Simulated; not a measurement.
# Phonon resistivity of ruthenium at 80 K from the Bloch–Grüneisen law

Ruthenium is a candidate for the narrowest wiring in integrated circuits, and some circuits are meant to run near the temperature of liquid nitrogen. A designer who knows the resistivity at 300 K wants to know what is left of it at 80 K, and by what factor the resistance of a line drops.

The resistivity at 300 K and the Debye temperature below are computed. The first is the mean over the crystal axes, as suits a line of randomly oriented grains. The starting structure of the run came from the Crystallography Open Database.

| quantity | symbol | value | unit | origin |
| --- | --- | --- | --- | --- |
| Debye temperature from the second moment of the phonon spectrum | Θ | 371 | K | computed [1] |
| resistivity at 300 K | ρ(T_0) | 6.985 | µΩ cm | computed [1] |
| temperature of the anchor | T_0 | 300 | K | chosen condition |
| temperature asked for | T | 80 | K | chosen condition |
| meshes of the full calculation: k mesh of the density; phonon wavevectors solved; fine mesh of the Fermi-surface sums (the scattering mesh) | meshes | 12×12×6; 3×3×2; 24×24×12 | – | computed [1] |
| mean resistivity at 300 K on a scattering mesh of half the divisions, relative to the full mesh (a gauge of the mesh error) | δ_mesh | 5.9 | % | computed [1] |
| volume per atom of the cell used | V_calc | 13.76 | Å³ | computed [1] |
| volume per atom of the measured cell | V_exp | 13.57 | Å³ | cell of a diffraction study, from a crystallographic database (temperature not stated) |

[1] Computed: unnamed code, DFT PBE, scalar-relativistic, plane waves, PAW.

## A student's solution (contains a mistake)

> Electrons in a pure metal are scattered by phonons. The number of phonons is proportional to T, so the resistivity is too:
>
> ρ(T)/ρ(T₀) = T/T₀ = 80.00/300 = 0.2667
>
> ρ(80 K) = 6.985 µΩ cm × 0.2667 = 1.86 µΩ cm
>
> The resistance of the line falls by a factor 300/80 = 3.75.

*The tutor's comments follow.*

## Phonons freeze out below the Debye temperature

The multiplication is right, but the law doesn't hold at 80 K. A mode's occupation is proportional to T only while k_BT exceeds its energy ħω. The Debye temperature Θ, which the solution never uses, gives the test:

y₀ = Θ/T₀ = 371 K / 300 K = 1.237

y = Θ/T = 371 K / 80.00 K = 4.638

At 80 K a phonon at the cutoff has an occupation of about 0.01, where the linear law would need about 0.2. The resistivity must therefore fall well below the student's value.

## From the Boltzmann equation to the T⁵ integral

The lowest-order solution of the Boltzmann equation assumes that the field shifts the Fermi surface rigidly. It gives

ρ = C T ∫ (dω/ω) α²F_tr(ω) x²/[(eˣ − 1)(1 − e⁻ˣ)], x = ħω/k_BT

with C = 4πm k_B/(ħne²), where n/m stands for the Fermi-surface average that sets the Drude weight. The function α²F_tr is the electron–phonon coupling at frequency ω, weighted by 1 − cos θ for scattering through the angle θ.

**Phase space.** Take both electron states on a sphere of radius k_F. Then q² = 2k_F²(1 − cos θ), and therefore

½ sin θ dθ = q dq/(2k_F²), 1 − cos θ = q²/(2k_F²)

**Matrix element.** Keep only longitudinal phonons with ω = cq, no umklapp processes, and a constant deformation potential D. With M the mass that moves,

|g|² = ħD²q²/(2Mω) = ħD²q/(2Mc)

**Coupling function.** With N_F the density of states per spin,

α²F_tr(ω) = (N_F/ħ) ∫ [q dq/(2k_F²)] [ħD²q/(2Mc)] [q²/(2k_F²)] δ(ω − cq)

α²F_tr(ω) = Bω⁴, B = N_F D²/(8Mc⁶k_F⁴)

The Debye model ends this spectrum at ω = k_BΘ/ħ.

**Frequency integral.** Substituting ω = k_BTx/ħ gives ω³dω = (k_BT/ħ)⁴x³dx, and so

ρ = A (T/Θ)⁵ J₅(Θ/T), A = CB(k_B/ħ)⁴Θ⁵

J₅(y) = ∫₀ʸ x⁵ dx/[(eˣ − 1)(1 − e⁻ˣ)]

For small y the denominator tends to x², so J₅ → y⁴/4 and ρ → AT/(4Θ). This is the student's linear law, in its proper place. For large y, integration by parts gives

J₅(∞) = 5 ∫₀^∞ x⁴ dx/(eˣ − 1) = 5! ζ(5), roughly 120

and ρ ∝ T⁵. The constant A, which holds everything unknown about the coupling strength, drops out of a ratio:

ρ(T)/ρ(T₀) = (T/T₀)⁵ J₅(Θ/T)/J₅(Θ/T₀)

## The working at 80 K

The integrand at nine equally spaced points up to y is

integrand of J₅ at nine equally spaced points up to y (pure mathematics):

| x | x⁵/[(eˣ − 1)(1 − e⁻ˣ)] |
| --- | --- |
| 0 | 0 |
| 0.5797 | 0.1895 |
| 1.159 | 1.395 |
| 1.739 | 4.114 |
| 2.319 | 8.116 |
| 2.899 | 12.63 |
| 3.478 | 16.73 |
| 4.058 | 19.70 |
| 4.638 | 21.18 |

With spacing h = 0.5797 and the entries numbered f₀ to f₈, Simpson's rule reads

J₅(y) ≈ (h/3)[f₀ + 4(f₁ + f₃ + f₅ + f₇) + 2(f₂ + f₄ + f₆) + f₈]

It reproduces to about three figures the value from a fine trapezoid rule, which is used here:

J₅(4.638) = 42.55

This is about a third of the limiting constant, so 80 K lies between the linear and the T⁵ regimes, and neither shortcut would serve.

The same integration up to y₀ gives

J₅(1.237) = 0.5383

which can be checked by expanding the integrand:

J₅(y₀) ≈ y₀⁴/4 − y₀⁶/72 + y₀⁸/1920

The ratio, the resistivity and the factor gained by cooling follow:

ρ(T)/ρ(T₀) = (80.00/300)⁵ × 42.55/0.5383 = 0.1066

ρ(80 K) = 6.985 µΩ cm × 0.1066 = 0.745 µΩ cm

g = 1/0.1066 = 9.38

| step | symbol | value | unit |
| --- | --- | --- | --- |
| reduced inverse temperature of the anchor | y_0 | 1.237 | – |
| reduced inverse temperature asked for | y | 4.638 | – |
| Bloch-Grüneisen integral at y | J_5(y) | 42.55 | – |
| Bloch-Grüneisen integral at y₀ | J_5(y_0) | 0.5383 | – |
| ratio of the resistivities | ρ(T)/ρ(T_0) | 0.1066 | – |
| resistivity at 80 K | ρ(T) | 0.745 | µΩ cm |
| factor gained by cooling | g | 9.38 | – |

## Comparison with the full Boltzmann solution

The reference is a ratio of two computed resistivities, not a measurement. It uses the computed phonon spectrum and matrix elements in place of the ω⁴ law.

| quantity | by hand | reference | unit | hand value less reference |
| --- | --- | --- | --- | --- |
| ratio of the resistivities | 0.1066 | 0.0935 (a) | – | +0.0131 (+14.0 %) |

(a) Full calculation, as in [1].

The simple law leaves 14.0 % more resistivity at 80 K than the full solution, relative to the value at 300 K. Both sides use the same cell and the same phonon calculation, so errors of the functional or the volume largely cancel here. The comparison tests the Bloch–Grüneisen form, not the agreement with real ruthenium.

The reference has its own doubt. Halving the divisions of the scattering mesh changes the resistivity at 300 K by 5.9 %, and the resistivity fails the run's strict convergence test. A uniform error would cancel in the ratio. In the full calculation the relative change with the scattering mesh is nearly the same at 80 K as near 300 K, so this error largely cancels and explains little of the miss.

## What the miss says about ruthenium

The law makes two simplifications that the full calculation can separate: the rigid shift of the Fermi surface, and the ω⁴ form of the coupling function with its cutoff at Θ.

The rigid shift is a variational trial solution, which for given scattering can only overestimate the resistivity, and here it does so more at low temperature. Combined with the computed coupling function, it gives a ratio of about 0.12, well above the full solution. This error alone is larger than the whole miss.

The ω⁴ law errs the other way, since it brings the ratio down from there. It leaves out umklapp processes and transverse phonons, which let phonons of low energy scatter electrons through large angles. In a transition metal, scattering from light s-like into heavy d-like states also needs no small-angle factor and gives a slower, T³ fall at low temperature. Each of these can slow the fall, and the comparison doesn't tell them apart. The two errors partly cancel, so the simple law comes closer to the full solution than its assumptions deserve.

For a line whose resistance comes from phonons alone, cooling to 80 K thus gains a factor of about 9 by the simple law and about 11 by the full solution. A thin line gains less, because scattering at surfaces and grain boundaries hardly depends on temperature. If it adds as much resistivity as the phonons do at 300 K, the total starts at two such units and ends slightly above one, and the gain drops below two.

Measured cost of this study's runs, whether or not they are used above (PBE, Ru, 2 atoms, cutoff 420 eV), all on 4 threads of Arm Neoverse V2, shared host:

| run | k-mesh | q-mesh | dense mesh | runs | wall time |
| --- | --- | --- | --- | --- | --- |
| cell relaxation | 12×12×8 | – | – | 2 | 2.5 to 3.3 s each |
| DFPT phonons and electron-phonon coupling | 12×12×6 | 3×3×2 | 24×24×12 | 1 | 6.6 min |
